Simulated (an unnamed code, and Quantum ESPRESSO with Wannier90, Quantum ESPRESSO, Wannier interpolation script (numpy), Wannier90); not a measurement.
## Do two codes agree on the Hall response of FeCo?

The same cell of FeCo goes through two programs. Which numbers are robust?

Program: unnamed code, and Quantum ESPRESSO with Wannier90. Level of theory: PBE, plane waves, spinors with spin–orbit coupling; Wannier interpolation. Results are calculated unless marked as measured.

## Step 1: The structure

Symmetry: Pm-3m, No. 221, cubic system. The conventional cell has a = 2.857 Å, b = 2.857 Å, c = 2.857 Å, α = 90.00°, β = 90.00°, γ = 90.00°. Nearest to Fe lie 8 Co at 2.47 Å. Nearest to Co lie 8 Fe at 2.47 Å. Farther neighbours are not listed.

The cell is taken from the Crystallography Open Database. 

## Step 2: The state with spin–orbit coupling, the unnamed code

Without spin–orbit coupling the anomalous Hall conductivity of a collinear magnet vanishes, so the run uses two-component states. It also sets the energy scale for the windows of the Wannier step. With the coupling on, the direction of the moments lowers the symmetry and decides which components may be finite. A path through the zone is solved too, as a test for the model.

Starting order: parallel moments, majority spin along (0.71, 0.71, 0.00).

Contents of input.yaml:

```yaml
crystal:
  lattice:
    - [2.857, 0.0, 0.0]
    - [0.0, 2.857, 0.0]
    - [0.0, 0.0, 2.857]
  atoms:
    - { symbol: Fe, position: [0.5, 0.5, 0.5], spin: 2.8, spin_axis: [0.70710678, 0.70710678, 0.0] }
    - { symbol: Co, position: [0.0, 0.0, 0.0], spin: 1.8, spin_axis: [0.70710678, 0.70710678, 0.0] }
kpoints:
  mp_grid: { grid: [7, 7, 7] }
  band_path:
    path:
      - [0.0, 0.0, 0.0]
      - [0.0, 0.5, 0.0]
      - [0.5, 0.5, 0.0]
      - [0.0, 0.0, 0.0]
      - [0.5, 0.5, 0.5]
      - [0.0, 0.5, 0.0]
    npoints: 15
scf:
  occupations: { method: fermi_dirac, width: 0.05 }
  n_extra_bands: 21
  max_iter: 120
hamiltonian:
  xc: pbe
  pseudopotentials: { kind: nc_fr }
magnetization:
  noncollinear: true
  spin_orbit: true
basis:
  ecutwfc: 1040.0
output:
  write_bands: true
  eigenvalues: true
checkpoint:
  write: ck
```

Run with:

```sh
$ dft run input.yaml --threads 4 --pin off --max-ram 8192MiB --backend cpu --events-out ev --progress --plain --runs-dir out
```

Numbers of over 12 decimals in the logs are rounded to 6 here.

What it wrote:

```text
Warning: basis.ecutwfc = 1040 eV is below the records' recommended 1306.14654 eV, and the density's cutoff is lower with it unless basis.ecutrho_ratio is high enough to keep the records' density cutoff: compare with a run at a higher cutoff
scf.n_extra_bands = 21 over 33 filled bands (N_el = 33.0): the run solves 54 bands
Engine: dft, aarch64-unknown-linux-gnu
Pseudopotentials: kind: nc_fr
[...]
k-point 0: bands = [... 29 lower, 17.2853, 17.3092, 17.3537, 17.3900, 19.2343, 19.2347, 19.9301, 19.9681, ... 17 higher]
  k-point 1: bands = [... 29 lower, 17.2249, 17.2300, 17.2592, 17.3768, 19.0204, 19.3129, 19.5663, 19.5709, ... 17 higher]
  k-point 2: bands = [... 29 lower, 16.9324, 17.2137, 17.2215, 17.6518, 18.4145, 18.8069, 18.8089, 19.4830, ... 17 higher]
  k-point 63: bands = [... 29 lower, 16.3933, 16.4393, 16.4405, 19.0254, 19.0254, 19.9052, 19.9055, 22.7021, ... 17 higher]
[key lines of the parts left out:]
SCF converged after 16 iterations
Magnetization: |M| = 4.5521 μB,  M = (+3.2188, +3.2188, +0.0000) μB
Free energy (F): -7574.040079 eV
Fermi energy:    18.413926 eV
```

It took 72 s on 4 threads of Arm Neoverse N1, shared host; peak memory 0.72 GiB; 4.7 min of CPU time.

Read from the output:

* Fermi energy: 18.41 eV
* magnetization: 4.552 μB

The run ends ferromagnetic, in the typed pattern.

The cutoff lies under the one recommended for these potentials, to save time; total energies need not be converged at it.

## Step 3: The Wannier set

The dense sums are done on a tight-binding model made from this coarse mesh. The frozen window covers the Fermi energy, where the model has to be best; the outer window reaches high to give the trial orbitals states to project on.

Trial orbitals: Fe 4s, Fe 4p, Fe 3d, Co 4s, Co 4p and Co 3d (36 spinor functions). The windows are counted from the Fermi energy of the run before: outer to 48.0 eV above it, frozen to 3.0 eV.

input.yaml, the sections that differ from step 2:

```yaml
kpoints:
  mp_grid: { grid: [7, 7, 7] }
checkpoint:
  read: ck
  post_process_only: true
output:
  wannier:
    kmesh: [5, 5, 5]
    projections:
      - { species: Fe, l: s, shell: 4 }
      - { species: Fe, l: p, shell: 4 }
      - { species: Fe, l: d, shell: 3 }
      - { species: Co, l: s, shell: 4 }
      - { species: Co, l: p, shell: 4 }
      - { species: Co, l: d, shell: 3 }
    seedname: w
    disentanglement:
      window: [9.17, 66.41]
      frozen_window: [9.17, 21.41]
      conv_tol: 1.0e-07
      mix: 1.0
    minimise: true
    conv_tol: 1.0e-05
    max_iter: 1500
    write_tb: true
    ahc: { kmesh: [15, 15, 15], sigma_tolerance_s_per_cm: 25.0 }
# crystal, scf, hamiltonian, magnetization, basis: as in step 2
```

What it wrote:

```text
[...]
Fe: the file doesn't list 4p, so it is added from the neutral free atom
Co: the file doesn't list 4p, so it is added from the neutral free atom
[...]
Crystal: 2 atoms, lattice volume = 23.320 Å³
Basis set: ecut = 1040 eV, 1791 PW (Γ)
Bands: 54, of which v1, the nominal top of the filled ones, is band 33 counted from 1 (32 counted from 0)
Symmetry: 4 space group operations + 4 with time reversal
[...]
k-point 2: bands = [... 29 lower, 16.9324, 17.2137, 17.2215, 17.6518, 18.4145, 18.8069, 18.8089, 19.4830, ... 17 higher]
  k-point 63: bands = [... 29 lower, 16.3933, 16.4393, 16.4405, 19.0254, 19.0254, 19.9052, 19.9055, 22.7021, ... 17 higher]
Wannier search: line search 1 of at most 1500: gauge-dependent spread (as the search counts it) 12.6187387 Å², largest recent change 5.2e0 Å² and fall left 2.8e-2 Å² against conv_tol 1.0e-5 Å², 0 stops escaped
[key lines of the parts left out:]
Magnetization: |M| = 4.5521 μB,  M = (+3.2188, +3.2188, -0.0000) μB
Free energy (F): -7574.040079 eV
Fermi energy:    18.413926 eV
```

Run time: 3.1 min. Hardware: 4 threads; peak memory 1.4 GiB; 12 min of CPU time.

This step gave:

```yaml
gauge_invariant_spread: 20.05 Å²
total_spread: 24.80 Å²
line_searches_of_the_spread: 29
subspace_iterations: 45
mean_miss_of_frozen_states_between_mesh_points: 0.004687 eV
```

The run warns that some states missed the solver's threshold; the test on the path below shows whether that reached the model.

## Step 4: Interpolation on dense meshes

Now the model is summed over the zone. Several meshes show the convergence; the finer ones use the symmetry of the state to skip equivalent points.

A script picks the subspace from the projections, lowers the spread by a short descent, and takes spin and orbital operators from the orthonormalised projections. Pairs of states closer than 0.02 eV are damped in the spin and orbital sums (the key broadening serves the optics alone). Meshes are rounded to multiples of the Wannier mesh, and the results are averaged over the point group, which imposes its zeros and equalities. The tops of the windows are set anew from the energies on the Wannier mesh. The key l_leaves_out drops the listed p shells from the orbital operator. Vectors are given as (σ_yz, σ_zx, σ_xy). The axis is that of the majority spin, which the programs print as a positive magnetization (up less down electrons); the magnetic moment of electrons points against their spin, so papers that count along it give the other sign.

Contents of berry.in:

```
seed = w
model = projections
fermi_energy = 18.41393
temperature = 300
threads = 4
electrons = 17
moments = 1.942 1.942 -0.000  1.263 1.263 -0.000
meshes = 25 25 25  50 50 50  75 75 75
reduce_mesh = true
outer_window = 9.17 66.16
frozen_window = 9.17 21.41
subspace_iterations = 15
spread_steps = 150
start = atomic
l_leaves_out = 2 5  # p shells of the metals
broadening = 0.05
plane = -0.5 -0.5 -0.0  1 0 0  0 1 0
plane_points = 61
node_window = 0.2
node_mesh = 14
tight_binding_limit = true
bands_file = bands.tsv
path = 0 0 0  0 0.5 0  0.5 0.5 0  0 0 0  0.5 0.5 0.5  0 0.5 0
check_window = 1.5
```

Run with:

```sh
$ python berry.py berry.in
```

What it wrote:

```text
Wannier interpolation of Berry-phase quantities

 bands 88, functions 36, k-points 125 (5 5 5), neighbours 6
 states in the outer window: 64 to 71; frozen: 20 to 24
 subspace: Omega_I = 20.1129 A^2 after 15 iterations; least singular value of the projections 7.36e-02; spread descent 46 steps; share on the trial orbitals 0.9892
 total spread 32.7274 A^2
   n      centre (A)                     spread (A^2)
   1    1.4285    1.4285    1.4285     1.3182
   2    1.4285    1.4285    1.4285     1.3182
   3    1.4285    1.4285    1.4285     1.5198
   4    1.4285    1.4285    1.4285     1.5198
   5    1.4285    1.4285    1.4285     1.5199
   6    1.4285    1.4285    1.4285     1.5199
[...]
sums are averaged over 8 operations of the point group (4 with time reversal)
 Fermi level of the model for 17 electrons at 300 K: 18.4192 eV (+5 meV from the typed one)

 bands on the path within 1.5 eV of the Fermi level: miss against the run's own, r.m.s. 5.4 meV, largest 38 meV (1188 levels)
 model ready after 46 s

 anomalous Hall conductivity at the Fermi level (S/cm)
   mesh            T = 0: yz          zx          xy    |  T: yz          zx          xy       seconds   points summed
   25   25   25       -189.6      -189.6         0.0  |      -178.1      -178.1         0.0      25.7     15625
   50   50   50       -172.8      -172.8         0.0  |      -226.3      -226.3         0.0      39.1     23250
   75   75   75       -184.8      -184.8         0.0  |      -166.2      -166.2         0.0     107.1     64000
 mesh 25 25 25: spin Hall z:xy x:yz y:zx     578.1     424.8     337.2; orbital    2002.4    2003.2    2033.3; Nernst   0.184   0.184   0.000
 mesh 50 50 50: spin Hall z:xy x:yz y:zx     524.8     316.0     304.3; orbital    2001.9    2017.9    2037.1; Nernst  -0.001  -0.001   0.000
 mesh 75 75 75: spin Hall z:xy x:yz y:zx     524.5     297.3     276.5; orbital    1989.4    2003.9    2022.0; Nernst  -0.074  -0.074   0.000
 without the off-diagonal position elements, mesh 50 50 50, at T:      -223.6      -223.6         0.0
 largest part removed by the averaging on the shifted mesh 25 25 25 (noise of model and mesh): ahc 8, shc 52, ohc 11

 at the Fermi level, T = 300 K: states below 16.999, density of states 1.272 /eV a cell
 anomalous Nernst conductivity yz zx xy (A/(m K)):    -0.074    -0.074     0.000
 plasma energies xx yy zz (eV):    6.404    6.404    6.442
 spin moment of the model (muB):    3.270    3.270    0.000
 orbital moment about the atoms (muB):   0.0981   0.0981   0.0000
 spin Hall conductivity ((hbar/e) S/cm); rows current, columns field
   x         0.0        0.0      300.0
             0.0        0.0      297.3
          -288.1     -276.5        0.0
   y         0.0        0.0     -297.3
             0.0        0.0     -300.0
           276.5      288.1        0.0
   z        37.1      524.5        0.0
          -524.5      -37.1        0.0
             0.0        0.0        0.0
 orbital (atom-centred) Hall conductivity ((hbar/e) S/cm); rows current, columns field
   x         0.0        0.0       16.1
             0.0        0.0     2003.9
             3.9    -2022.0        0.0
   y         0.0        0.0    -2003.9
             0.0        0.0      -16.1
          2022.0       -3.9        0.0
   z         1.2     1989.4        0.0
         -1989.4       -1.2        0.0
             0.0        0.0        0.0
[...]
curvature map on 61 x 61 points: largest |Omega| x y z (A^2)       65.4       65.4        0.0

 touching points of neighbouring bands within 0.2 eV: 11 found (10 s; the search isn't exhaustive)
    k (fractional)              lower band  E-EF (eV)  Chern number
  -0.0008   0.0008   0.3938       19      -0.086 line or unresolved
  -0.0036   0.0036  -0.3861       19      -0.059 line or unresolved
  -0.0713   0.0713  -0.2695       18       0.191 line or unresolved
   0.0713  -0.0713  -0.2695       18       0.191 line or unresolved
  -0.1038  -0.3091   0.0000       19       0.197 line or unresolved
  -0.3091  -0.1038   0.0000       19       0.197 line or unresolved
   0.4435   0.0112   0.0000       20      -0.184       +1
   0.0112   0.4435   0.0000       20      -0.184       +1
   0.0060  -0.0060   0.3801       19      -0.038 line or unresolved
   0.1038   0.3091   0.0000       19       0.197 line or unresolved
   0.3091   0.1038   0.0000       19       0.197 line or unresolved

 done after 266 s
```

It took 4.5 min on 4 threads; peak memory 0.58 GiB.

The model follows the run's bands within 1.5 eV of the Fermi energy to 5.4 meV r.m.s. and 38 meV at worst, inside the 50 and 400 meV that were set as limits.

On the meshes from coarse to fine the Hall conductivity along the spin axis at 300 K reads -252, -320 and -235 S/cm. The last step changes it by about 36 %, so the sum is not converged.

T = 300 K, mesh [75, 75, 75]. The anomalous Hall conductivity, yz = zx by shift of the Fermi energy, zero at the neutral filling:

```csv
shift of the Fermi energy (eV),"anomalous Hall conductivity, yz = zx (S/cm)"
-1.50,534
-1.35,-73.7
-1.20,-455
-1.05,-493
-0.95,-285
-0.80,-115
-0.65,-130
-0.50,-77.4
-0.35,-78.5
-0.20,-134
-0.05,-163
0.00,-166
0.05,-154
0.20,34.7
0.35,-346
0.50,-575
0.65,-169
0.80,94.7
0.95,171
1.05,73.8
1.20,-186
1.35,-30.5
1.50,-145
```

## Step 5: Self-consistent run, Quantum ESPRESSO

The second program starts from the same cell and the same pattern of moments (typed as fractions of the valence charge, somewhat larger).

Starting order: parallel moments, majority spin along (0.71, 0.71, 0.00).

Contents of scf.in:

```
&control
  calculation = 'scf', prefix = 'w', outdir = './tmp', pseudo_dir = './pseudo'
/
&system
  ibrav = 0, nat = 2, ntyp = 2
  ecutwfc = 82
  occupations = 'smearing', smearing = 'fd', degauss = 0.003675
  nbnd = 55
  noncolin = .true., lspinorb = .true.
  starting_magnetization(1) = 0.263, angle1(1) = 90.0000, angle2(1) = 45.0000
  starting_magnetization(2) = 0.159, angle1(2) = 90.0000, angle2(2) = 45.0000
/
&electrons
  conv_thr = 1e-09, mixing_beta = 0.4, mixing_mode = 'plain', electron_maxstep = 100
/
CELL_PARAMETERS angstrom
 2.85700000 0.00000000 0.00000000
 0.00000000 2.85700000 0.00000000
 0.00000000 0.00000000 2.85700000
ATOMIC_SPECIES
 Fe 1.0 Fe.upf
 Co 1.0 Co.upf
ATOMIC_POSITIONS crystal
 Fe 0.50000000 0.50000000 0.50000000
 Co 0.00000000 0.00000000 0.00000000
K_POINTS automatic
 7 7 7 0 0 0
```

Run with:

```sh
$ OMP_NUM_THREADS=1 mpirun -n 4 pw.x -nk 4 -in scf.in > scf.out
```

What it wrote:

```text
[excerpt: banner, timings and solver notes left out]
Program PWSCF v.7.5 starts
     bravais-lattice index     =            0
     lattice parameter (alat)  =       5.3989  a.u.
     unit-cell volume          =     157.3719 (a.u.)^3
     number of atoms/cell      =            2
     number of atomic types    =            2
     number of electrons       =        33.00
     number of Kohn-Sham states=           55
[...]
Called by *egterg:
     Called by h_psi:
     General routines
     Parallel routines
=------------------------------------------------------------------------------=
   JOB DONE.
=------------------------------------------------------------------------------=
=------------------------------------------------------------------------------=
   JOB DONE.
=------------------------------------------------------------------------------=
[key lines of the parts left out:]
total magnetization       =     3.22     3.22     0.00 Bohr mag/cell
!    total energy              =    -556.69030472 Ry
the Fermi energy is    18.4145 ev
convergence has been achieved in  12 iterations
```

This step gave:

```
Fermi energy           : 18.41 eV
magnetization          : 3.22, 3.22, 0 μB
absolute magnetization : 4.89 μB
```

The run ends ferromagnetic, in the typed pattern.

## Step 6: States on the Wannier mesh

This interface needs every point of a uniform mesh, without symmetry, and many empty states for the outer window.

Contents of nscf.in:

```
&control
  calculation = 'nscf', prefix = 'w', outdir = './tmp', pseudo_dir = './pseudo', verbosity = 'low'
/
&system
  ibrav = 0, nat = 2, ntyp = 2
  ecutwfc = 82
  occupations = 'smearing', smearing = 'fd', degauss = 0.003675
  nbnd = 90
  noncolin = .true., lspinorb = .true.
  starting_magnetization(1) = 0.263, angle1(1) = 90.0000, angle2(1) = 45.0000
  starting_magnetization(2) = 0.159, angle1(2) = 90.0000, angle2(2) = 45.0000
  nosym = .true., noinv = .true.
/
&electrons
  conv_thr = 1e-09, mixing_beta = 0.4, mixing_mode = 'plain', electron_maxstep = 100, diago_full_acc = .true.
/
CELL_PARAMETERS angstrom
 2.85700000 0.00000000 0.00000000
 0.00000000 2.85700000 0.00000000
 0.00000000 0.00000000 2.85700000
ATOMIC_SPECIES
 Fe 1.0 Fe.upf
 Co 1.0 Co.upf
ATOMIC_POSITIONS crystal
 Fe 0.50000000 0.50000000 0.50000000
 Co 0.00000000 0.00000000 0.00000000
K_POINTS crystal
125
 0.0000000000 0.0000000000 0.0000000000 0.00800000
 0.0000000000 0.0000000000 0.2000000000 0.00800000
 0.0000000000 0.0000000000 0.4000000000 0.00800000
 ... (the rest of the uniform mesh)
```

Run with:

```sh
$ OMP_NUM_THREADS=1 mpirun -n 4 pw.x -nk 4 -in nscf.in > nscf.out
```

What it wrote:

```text
[excerpt: banner, timings and solver notes left out]
[banner, memory and clock lines left out]
     bravais-lattice index     =            0
     lattice parameter (alat)  =       5.3989  a.u.
     unit-cell volume          =     157.3719 (a.u.)^3
     number of atoms/cell      =            2
     number of atomic types    =            2
     number of electrons       =        33.00
     number of Kohn-Sham states=           90
     kinetic-energy cutoff     =      82.0000  Ry
     charge density cutoff     =     328.0000  Ry
[...]
new r_m :   0.3572 (alat units)  1.9287 (a.u.) for type    2
     The potential is recalculated from file :
     ./tmp/w.save/charge-density
     Starting wfcs are   40 randomized atomic wfcs +   50 random wfcs
     Band Structure Calculation
     End of band structure calculation
     Number of k-points >= 100: set verbosity='high' to print the bands.
     the Fermi energy is    18.4035 ev
     (compare with:    18.4145 eV, computed in scf)
     XML data file, pseudopotentials, collected wavefunctions
```

## Step 7: The interface to Wannier90

Overlaps between neighbouring points give spreads and the position operator; the spin matrices serve the spin current.

Contents of pw2wan.in:

```
&inputpp
  outdir = './tmp', prefix = 'w', seedname = 'w'
  write_mmn = .true., write_amn = .true., write_spn = .true., spn_formatted = .true.
/
```

Run with:

```sh
$ OMP_NUM_THREADS=1 mpirun -n 4 pw2wannier90.x -in pw2wan.in > pw2wannier90.out
```

What it wrote:

```text
[excerpt: banner, timings and solver notes left out]
[banner, memory and clock lines left out]
     Reading nscf_save data
     ./tmp/w.save/
     IMPORTANT: XC functional enforced from input :
     Exchange-correlation= PBE
                           (   1   4   3   4   0   0   0)
     Any further DFT definition will be discarded
     Please, verify this is what you really want
     Reading collected, re-writing distributed wavefunctions
      Spin CASE ( non-collinear )
  Wannier mode is: standalone
  -----------------
  *** Reading nnkp
  -----------------
[...]
0.500000    0.500000    0.500000  1  1  1    1.000000
[... cut ...]
  *** Compute  A projections
  Number of local k points =      125
  AMN calculated
  ---------------
  *** Compute  M
  ---------------
  Number of local k points =      125
  MMN calculated
  ------------------
  *** Compute  Spin
  ------------------
  Number of local k points =      125
  SPIN calculated
  *** Orbital terms are not computed
  *** SHC terms are not computed
  ----------------
  *** Write bands
  ----------------
  *** Plot info is not printed
  *** Parity info is not printed
  ------------
  *** Stop pp
  ------------
     Internal routines:
     Internal routines:
```

[end of part 1 of 2]

[Logs and program files are shortened in this print: banners, set-up blocks, solver, clock and traceback lines can be left out without a mark of their own.]

[Logs are printed without paths, hosts, clocks, repeated set-up lines and the standing remarks that a program may print on its own settings, such as how far it seeks lower states.]

[Hosts, paths, dates, database ids (printed as entryN), source tags and the programs' standing remarks are cut or masked in the printed files.]

[Where a cell is said to come from a database of computed structures, the database is the Materials Project.]

[Lattice constants of own cells that a recipe calls measured were typed without a cited source.]
